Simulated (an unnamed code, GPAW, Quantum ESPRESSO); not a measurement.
# Bands by layer and vacuum level of bilayer T-SnO2, part 7 of 8

Wanted: the bands by layer, the work function or ionisation potential, and valence spectra of bilayer T-SnO2.

unnamed code, Quantum ESPRESSO 7.5 and GPAW 26.7.0; DFT, PBEsol, plane-wave PAW, default files, scalar-relativistic (the session's first sound run).

So far, gap on the k-mesh (eV): step 3 (relaxing the atoms, PBEsol) 2.24; step 4 (bands by layer, PBEsol) 2.22; step 5 (with spin–orbit coupling, PBEsol spin-orbit) 2.22; step 6 (Quantum ESPRESSO: self-consistent run) 2.22.

## Step 10: The same cell in GPAW

This step: DFT, PBEsol, PAW datasets of GPAW, plane waves, scalar-relativistic (GPAW 26.7.0).

GPAW, with its own PAW datasets and plane waves, is a further check on the main run's cell.

run.py reads:

```python
import json
import numpy as np
from ase import Atoms
from ase.parallel import paropen
from gpaw import GPAW, PW, FermiDirac, Mixer, MixerDif, setup_paths

setup_paths.insert(0, '.')
atoms = Atoms(['O', 'Sn', 'O', 'O', 'Sn', 'O'],
              cell=[[3.230576, -0.0, 0.0], [-1.615288, 2.797761, 0.0], [0.0, 0.0, 22.426885]],
              scaled_positions=[[0.666667, 0.333333, 0.656898], [-0.0, 0.0, 0.612936], [0.333333, 0.666667, 0.569083], [0.333333, 0.666667, 0.430917], [0.0, 0.0, 0.387064], [0.666667, 0.333333, 0.343102]],
              pbc=(True, True, True))
params = dict(mode=PW(500),
              xc='PBEsol',
              kpts={'size': (12, 12, 1), 'gamma': True},
              occupations=FermiDirac(0.02),
              nbands=-8,
              maxiter=200,
              txt='gs.txt',
              mixer=Mixer(0.05, 8, 80))
atoms.calc = calc = GPAW(**params)
atoms.get_potential_energy()
ef = calc.get_fermi_level()
nk, ns = len(calc.get_ibz_k_points()), calc.get_number_of_spins()
out = dict(free=atoms.get_potential_energy(force_consistent=True), ef=ef, nel=calc.get_number_of_electrons(), cell=atoms.cell[:], frac=atoms.get_scaled_positions(wrap=False),
           eig=[[calc.get_eigenvalues(k, s) for k in range(nk)] for s in range(ns)], forces=atoms.get_forces(apply_constraint=False))
out['v'] = calc.get_electrostatic_potential().mean(axis=(0, 1))
out['site_potential'] = calc.get_atomic_electrostatic_potentials()
dos = calc.dos(shift_fermi_level=False)
e = ef + np.arange(-30, 12, 0.05)
out['e'], out['dos'] = e - ef, dos.raw_dos(e, width=0.12)
kpts = [[0.333333, 0.333333, 0.0], [0.316667, 0.316667, 0.0], [0.3, 0.3, 0.0], [0.283333, 0.283333, 0.0], ..., [0.35, 0.3, 0.0]]  # list cut here
bands = calc.fixed_density(kpts=kpts, symmetry='off', txt='bands.txt', convergence={'bands': -2})
out['band_e'] = [[bands.get_eigenvalues(k, s) for k in range(len(kpts))] for s in range(ns)]
bands.write('bands.gpw', mode='all')
with paropen('out.json', 'w') as f:
    json.dump(out, f, default=lambda a: a.tolist())
```

Started as:

```
> gpaw-setup -f PBEsol O > setup.log
> gpaw-setup -f PBEsol Sn > setup.log
> OMP_NUM_THREADS=1 mpirun -n 8 gpaw python run.py > run.log
```

Numbers of over 12 decimals in the logs are rounded to 6 here.

The program printed:

```text
__  _  _
 | _ |_)|_||  |
 |__||  | ||/\| - 26.7.0

units:  Angstrom and eV
cores:  8
OpenMP: True

Versions:

Paths:

Git-hashes:

OMP_NUM_THREADS: 1

Environment variables:
  GPAW_CPUPY:          False
  GPAW_DEBUG:          False
  GPAW_MPI_BACKEND:    cgpaw
  GPAW_MPI_OPTIONS:    None
  GPAW_NO_C_EXTENSION: False
  GPAW_NO_GPU_MPI:     False
  GPAW_TRACE:          False
  GPAW_USE_GPUS:       False

Input parameters:
  mode=PW(ecut=500.0),
  kpts=MonkhorstPack(size=(12, 12, 1), gamma=True),
  maxiter=200,
  mixer=Pulay(name='pulay', nmaxold=8, beta=0.05, weight=80, sigma=0.015, g_ss=None),
  nbands=-8,
  occupations=Occupations(name='fermi-dirac', width=0.02, fixmagmom=False),
  xc=XC(name='PBEsol')

Diagonalizing LCAO Hamiltonian
Converting LCAO to pw mode

            O
       SnO

         O

       Sn   O

Atoms  # Å, Bohr magnetons
|   | symbol |         x |        y |         z |    initial magnetic moments |
|---|--------|-----------|----------|-----------|-----------------------------|
| 0 |      O |  1.615290 | 0.932586 | 14.732176 | ( 0.0000,  0.0000,  0.0000) |
| 1 |     Sn |  0.000000 | 0.000000 | 13.746245 | ( 0.0000,  0.0000,  0.0000) |
| 2 |      O | -0.000002 | 1.865175 | 12.762759 | ( 0.0000,  0.0000,  0.0000) |
| 3 |      O | -0.000002 | 1.865175 |  9.664126 | ( 0.0000,  0.0000,  0.0000) |
| 4 |     Sn |  0.000000 | 0.000000 |  8.680640 | ( 0.0000,  0.0000,  0.0000) |
| 5 |      O |  1.615290 | 0.932586 |  7.694709 | ( 0.0000,  0.0000,  0.0000) |

Unit cell  # Å
| periodic |         x |         y |         z |   lengths |     angles |
|----------|-----------|-----------|-----------|-----------|------------|
|      yes |  3.230576 | -0.000000 |  0.000000 |  3.230576 |  90.000000 |
|      yes | -1.615288 |  2.797761 |  0.000000 |  3.230576 |  90.000000 |
|      yes |  0.000000 |  0.000000 | 22.426885 | 22.426885 | 119.999999 |

Number of symmetries: 2
Symmetry operations  # r_c * U_cc + t_c -> r_c
|   | kind |            matrix            |
|---|------|------------------------------|
| 0 |  E   |  1, 0, 0,  0, 1, 0,  0, 0, 1 |
| 1 |  σ   |  1, 0, 0,  0, 1, 0,  0, 0,-1 |

BZ-sampling:
  Number of BZ points: 144
  Number of IBZ points: 74

  Monkhorst-Pack size: [12, 12, 1]
  Monkhorst-Pack shift: [0.041667, 0.041667, 0.0]

K-points  # in reciprocal-cell coordinates
|     |                                coordinates |     weight |
|-----|--------------------------------------------|------------|
|   0 | ( -0.00000000,  -0.00000000,   0.00000000) | 0.00694444 |
|   1 | ( -0.00000000,   0.08333333,   0.00000000) | 0.01388889 |
|   2 | ( -0.00000000,   0.16666667,   0.00000000) | 0.01388889 |
|   3 | ( -0.00000000,   0.25000000,   0.00000000) | 0.01388889 |
|   4 | ( -0.00000000,   0.33333333,   0.00000000) | 0.01388889 |
|   5 | ( -0.00000000,   0.41666667,   0.00000000) | 0.01388889 |
|   6 | ( -0.00000000,   0.50000000,   0.00000000) | 0.00694444 |
|   7 | (  0.08333333,  -0.41666667,   0.00000000) | 0.01388889 |
|   8 | (  0.08333333,  -0.33333333,   0.00000000) | 0.01388889 |
|   9 | (  0.08333333,  -0.25000000,   0.00000000) | 0.01388889 |
| ... |                                            |            |
|  73 | (  0.50000000,   0.50000000,   0.00000000) | 0.00694444 |

Plane wave coefficients: 5184
Cutoff: 500.0 eV

Spin-components: 1 (collinear spins)
Bands:           34
Projectors:      32
Spin-degeneracy: 2
Datatype:        complex128

  Storage: CPU
  Wave functions: 205_426_368 bytes (25_678_296 per core)
  Projectors: 157_090_752 bytes (19_636_344 per core)

Parallelization:
  kpt:    8
  domain: 1
  band:   1

Density:
  Valence electrons: 52.0
  Components: 1
  Grid points: [ 18  18 120]
  Charge: 0.0  # |e|

Potential:
  Grid points: [ 18  18 120]

species:
  O:
    name:    Oxygen
    Z:       8.0
    valence: 6
    core:    2
    charge:  0.0  # [|e|]
    compensation charges:
      type: gauss
      rc: 0.21  # [Å]
      lmax: 2
    cutoffs:
      filter: 1.17  # [Å]
      core: 0.83  # [Å]
    projectors
    | kind |    occ | energy [eV] | rcut [Å] |
    |------|--------|-------------|----------|
    |   2s |  2.000 |     -23.808 |    0.688 |
    |   2p |  4.000 |      -8.972 |    0.598 |
    |    s |        |       3.404 |    0.688 |
    |    p |        |      18.239 |    0.598 |
    |    d |        |       0.000 |    0.619 |

    Using partial waves for O as LCAO basis

  Sn:
    name:    Tin
    Z:       50.0
    valence: 14
    core:    36
    charge:  0.0  # [|e|]
    compensation charges:
      type: gauss
      rc: 0.38  # [Å]
      lmax: 2
    cutoffs:
      filter: 2.23  # [Å]
      core: 2.35  # [Å]
    projectors
    | kind |    occ | energy [eV] | rcut [Å] |
    |------|--------|-------------|----------|
    |   5s |  2.000 |     -10.584 |    1.201 |
    |   5p |  2.000 |      -3.711 |    1.270 |
    |   4d | 10.000 |     -25.798 |    1.185 |
    |    s |        |      16.628 |    1.201 |
    |    p |        |      23.501 |    1.270 |
    |    d |        |       1.413 |    1.185 |

    Using partial waves for Sn as LCAO basis

Reference energy: -344007.674437  # eV

eigensolver:
  PPCG
  Converge bands: occupied
  niter=2

density mixing:
  Pulay-Mixer
  Linear mixing parameters: 0.05
  Old densities: 8
  Fourier metric: weight=80, sigma=0.015

occupation numbers:
  Fermi-Dirac:
    width: 0.0200  # eV

poisson solver:
  ecut: 4000.0  # eV

xc functional:
  name: PBEsol with 2 nearest neighbor stencil

convergence criteria:
- Maximum [total energy] change in last 3 cyles: 0.0005 eV / valence electron
- Maximum integral of absolute [dens]ity change: 0.0001 electrons / valence electron
- Maximum integral of absolute [eigenst]ate change: 4e-08 eV^2 / valence electron
maximum number of iterations: 200

SCF iterations
|iter     |      energy | eigst |  dens |
|---------|-------------|-------|-------|
|iter:   1|  -43.338098 | +0.27 |       |
|iter:   2|  -41.975700 | -1.28 | -0.90 |
|iter:   3|  -38.441912 | -0.69 | -0.96 |
|iter:   4|  -38.452219 | -1.54 | -1.35 |
|iter:   5|  -38.308814 | -2.10 | -1.49 |
|iter:   6|  -38.310530 | -3.25 | -2.30 |
|iter:   7|  -38.308616c| -4.48 | -2.53 |
|iter:   8|  -38.309160c| -4.27 | -2.80 |
|iter:   9|  -38.309023c| -5.50 | -3.18 |
|iter:  10|  -38.308989c| -5.78 | -3.38 |
|iter:  11|  -38.308977c| -5.97 | -3.68 |
|iter:  12|  -38.308976c| -7.34 | -4.17c|
|iter:  13|  -38.308978c| -7.35 | -4.18c|
|iter:  14|  -38.308978c| -7.92c| -4.75c|

Converged in 14 steps
Energy contributions relative to reference atoms: (reference = -344007.674437)

Energy contributions:
  Kinetic:          46.358482
  Coulomb:         -40.279445
  Zero:             -0.431241
  External:          0.000000
  Xc:              -43.956775
  Entropy:          -0.000000
  Spinorbit:         0.000000
  ----------------------------
  Free energy:     -38.308978
  Extrapolated:    -38.308978

dipole moment: (-10.634793, -18.411894, 0.000037)  # |e|*Ang

Fermi level: -2.573
Eigenvalues  # (at kpt = [-0.000, -0.000, 0.000])
| band index |      eig [eV] | occ [0-2] |
|------------|---------------|-----------|
|          0 |       -23.268 |     2.000 |
|        ... |               |           |
|         18 |        -4.670 |     2.000 |
|         19 |        -4.670 |     2.000 |
|         20 |        -4.280 |     2.000 |
|         21 |        -4.222 |     2.000 |
|         22 |        -4.222 |     2.000 |
|         23 |        -4.203 |     2.000 |
|         24 |        -4.202 |     2.000 |
|         25 |        -3.818 |     2.000 |
|         26 |        -1.061 |     0.000 |
|         27 |        -0.579 |     0.000 |
|         28 |         2.136 |     0.000 |
|         29 |         2.389 |     0.000 |
|         30 |         4.528 |     0.000 |
|         31 |         4.739 |     0.000 |
|         32 |         5.491 |     0.000 |
|         33 |         7.768 |     0.000 |

Gap: 2.208 eV
Transition (v -> c):
  (s=0, k=42, n=25, [0.25, 0.50, 0.00]) -> (s=0, k=0, n=26, [-0.00, -0.00, 0.00])
Direct/indirect transitions are different
Direct gap: 2.757 eV
Transition at: (s=0, k=0, n=25, [-0.00, -0.00, 0.00])

Forces  # eV/Ang
|        x |        y |        z |
|----------|----------|----------|
| -0.00011 |  0.00006 | -0.06091 |  # O    0
|  0.00000 | -0.00000 |  0.07609 |  # Sn   1
|  0.00011 | -0.00006 |  0.04873 |  # O    2
|  0.00011 | -0.00006 | -0.04873 |  # O    3
|  0.00000 | -0.00000 | -0.07609 |  # Sn   4
| -0.00011 |  0.00006 |  0.06091 |  # O    5

```

Numbers from this step:

```yaml
free_energy: -38.31 eV
fermi_energy: -2.573 eV
gap_on_the_k_mesh: 2.208 eV
ionisation_potential_upper_face: 8.143 eV
upper_vacuum_level_less_the_lowest_empty_level_kohn_sham_affinity: 5.935 eV
ionisation_potential_lower_face: 8.143 eV
```

A(k,E), total over k along the path and E. Zero: valence-band maximum.

Ten even steps from '0' (0.0 eV⁻¹) to '9' (7.8 eV⁻¹), each cell a mean:
```
000000021000000002100000000000
000000002100000120000000000000
000000000220001200000000000000
000000000012222000000000000000
000000000001110000000000000000
000000000000000000000000000000
000000000000000000000000000000
000000000000000000000000000000
333322221110001112222222222333
444433333444344555555555554444
000122456668986432222222211000
000023321257776433322222231000
002320013541013542100000002200
332012334200000133321000000133
111232231000000002212333321011
654212200123332100132101123456
223321001210001220002322233322
000000022000000012000011100000
000000210000000001210000000000
000013000000000000022000000000
112320000000000000001322222111
221000000000000000000011111222
```
Columns: k along the path (Å⁻¹) from 0 to 3.07; rows upwards: E (eV) from -7.00 to 4.43.

Peaks of A(k,E) at the labelled points: for each region the eleven nearest the zero at most, each over 6 % of that point's highest, and the highest may be left out; weight and spread sum the levels within three half widths or 0.3 eV, so near peaks share levels. Peaks of the spectral function, the first 40 of 48 rows:

| point | weight on | E (eV) | A (1/eV) | weight near the peak | rms spread of levels (eV) |
| --- | --- | --- | --- | --- | --- |
| K | total | -6.66 | 4.216 | 2 | 0.017 |
| K | total | -3.76 | 7.862 | 4 | 0.047 |
| K | total | -2.74 | 4.118 | 2 | 0.044 |
| K | total | -0.28 | 5.672 | 4 | 0.144 |
| K | top | -6.66 | 1.589 | 0.755 | 0.017 |
| K | top | -3.76 | 2.645 | 1.357 | 0.049 |
| K | top | -2.74 | 1.256 | 0.606 | 0.044 |
| K | top | -0.28 | 1.982 | 1.306 | 0.133 |
| K | middle | -6.66 | 1.037 | 0.49 | 0.017 |
| K | middle | -3.76 | 2.571 | 1.285 | 0.042 |
| K | middle | -2.74 | 1.606 | 0.788 | 0.044 |
| K | middle | -0.28 | 1.708 | 1.387 | 0.163 |
| Γ | total | -3.68 | 2.967 | 2 | 0.107 |
| Γ | total | -3.54 | 2.978 | 2 | 0.107 |
| Γ | total | -1.4 | 9.593 | 5 | 0.161 |
| Γ | total | -0.96 | 11.35 | 8 | 0.259 |
| Γ | total | 2.22 | 2.365 | 1 | 0 |
| Γ | total | 2.7 | 2.35 | 1 | 0 |
| Γ | top | -3.54 | 1.053 | 0.701 | 0.107 |
| Γ | top | -1.4 | 2.925 | 1.548 | 0.166 |
| Γ | top | -0.96 | 3.636 | 2.588 | 0.262 |
| Γ | top | 2.22 | 0.845 | 0.357 | 0 |
| Γ | top | 2.7 | 0.864 | 0.37 | 0 |
| Γ | middle | -3.7 | 0.918 | 0.598 | 0.106 |
| Γ | middle | -1.4 | 3.743 | 1.904 | 0.151 |
| Γ | middle | -0.96 | 4.083 | 2.824 | 0.253 |
| Γ | middle | 2.22 | 0.676 | 0.286 | 0 |
| Γ | middle | 2.68 | 0.622 | 0.261 | 0 |
| M | total | -6.46 | 4.165 | 2 | 0.025 |
| M | total | -4.38 | 3.934 | 2 | 0.05 |
| M | total | -3.2 | 4.353 | 2 | 0.011 |
| M | total | -1.38 | 3.068 | 2 | 0.114 |
| M | total | -1.2 | 3.165 | 2 | 0.114 |
| M | total | -0.5 | 6.105 | 4 | 0.168 |
| M | total | -0.16 | 3.222 | 4 | 0.168 |
| M | top | -6.46 | 1.523 | 0.732 | 0.025 |
| M | top | -4.38 | 1.308 | 0.665 | 0.05 |
| M | top | -3.2 | 1.472 | 0.677 | 0.011 |
| M | top | -1.2 | 1.066 | 0.656 | 0.114 |
| M | top | -0.5 | 1.927 | 1.277 | 0.167 |

From the valence-band maximum. Planar mean, electrostatic potential against z:

| z (Å) | planar mean, electrostatic potential (eV) |
| --- | --- |
| 0 | 8.14 |
| 1 | 8.14 |
| 2 | 8.14 |
| 3 | 8.14 |
| 4 | 8.14 |
| 5 | 8.14 |
| 6 | 8.07 |
| 7 | 6.00 |
| 8 | -9.12 |
| 9 | -15.0 |
| 10 | 0.217 |
| 11 | 7.82 |
| 12 | 6.40 |
| 13 | -9.24 |
| 14 | -16.5 |
| 15 | -1.79 |
| 16 | 7.86 |
| 17 | 8.13 |
| 18 | 8.14 |
| 19 | 8.14 |
| 20 | 8.14 |
| 21 | 8.14 |
| 22 | 8.14 |

The DOS has structure finer than the step of the table below, so its rows give means over 1 eV, whole bins alone (the curve runs from -21.9 to 7.95 eV). Peaks (eV: height): -19.6: 41.0, -15.2: 7.66, -0.6: 11.0.

Table of DOS by E, zero at the valence-band maximum; means over each step:

| E (eV) | DOS (states/eV/cell) |
| --- | --- |
| -21 | 0.656 |
| -20 | 15.1 |
| -19 | 4.23 |
| -18 | 0.929 |
| -17 | 2.38 |
| -16 | 1.61 |
| -15 | 3.08 |
| -14 | 0 |
| -13 | 0 |
| -12 | 0 |
| -11 | 0 |
| -10 | 0 |
| -9 | 0 |
| -8 | 0 |
| -7 | 0.615 |
| -6 | 2.00 |
| -5 | 0.880 |
| -4 | 3.87 |
| -3 | 3.36 |
| -2 | 3.12 |
| -1 | 5.71 |
| 0 | 4.43 |
| 1 | 0 |
| 2 | 0.0301 |
| 3 | 0.335 |
| 4 | 0.599 |
| 5 | 1.87 |
| 6 | 1.69 |
| 7 | 1.69 |

Levels are drawn here with a half width of 0.15 eV, so heights of A(k,E) don't compare between steps with other widths.

[end of part 7 of 8]

[Logs are printed without paths, hosts, clocks, repeated set-up lines and the standing remarks that a program may print on its own settings, such as how far it seeks lower states.]

[Hosts, paths, dates, database ids (printed as entryN), source tags and the programs' standing remarks are cut or masked in the printed files.]

[Maps of the electrostatic potential energy from the unnamed code leave out the sawtooth potential of an applied field or a dipole correction, so their vacuum need not be flat; work functions include it.]
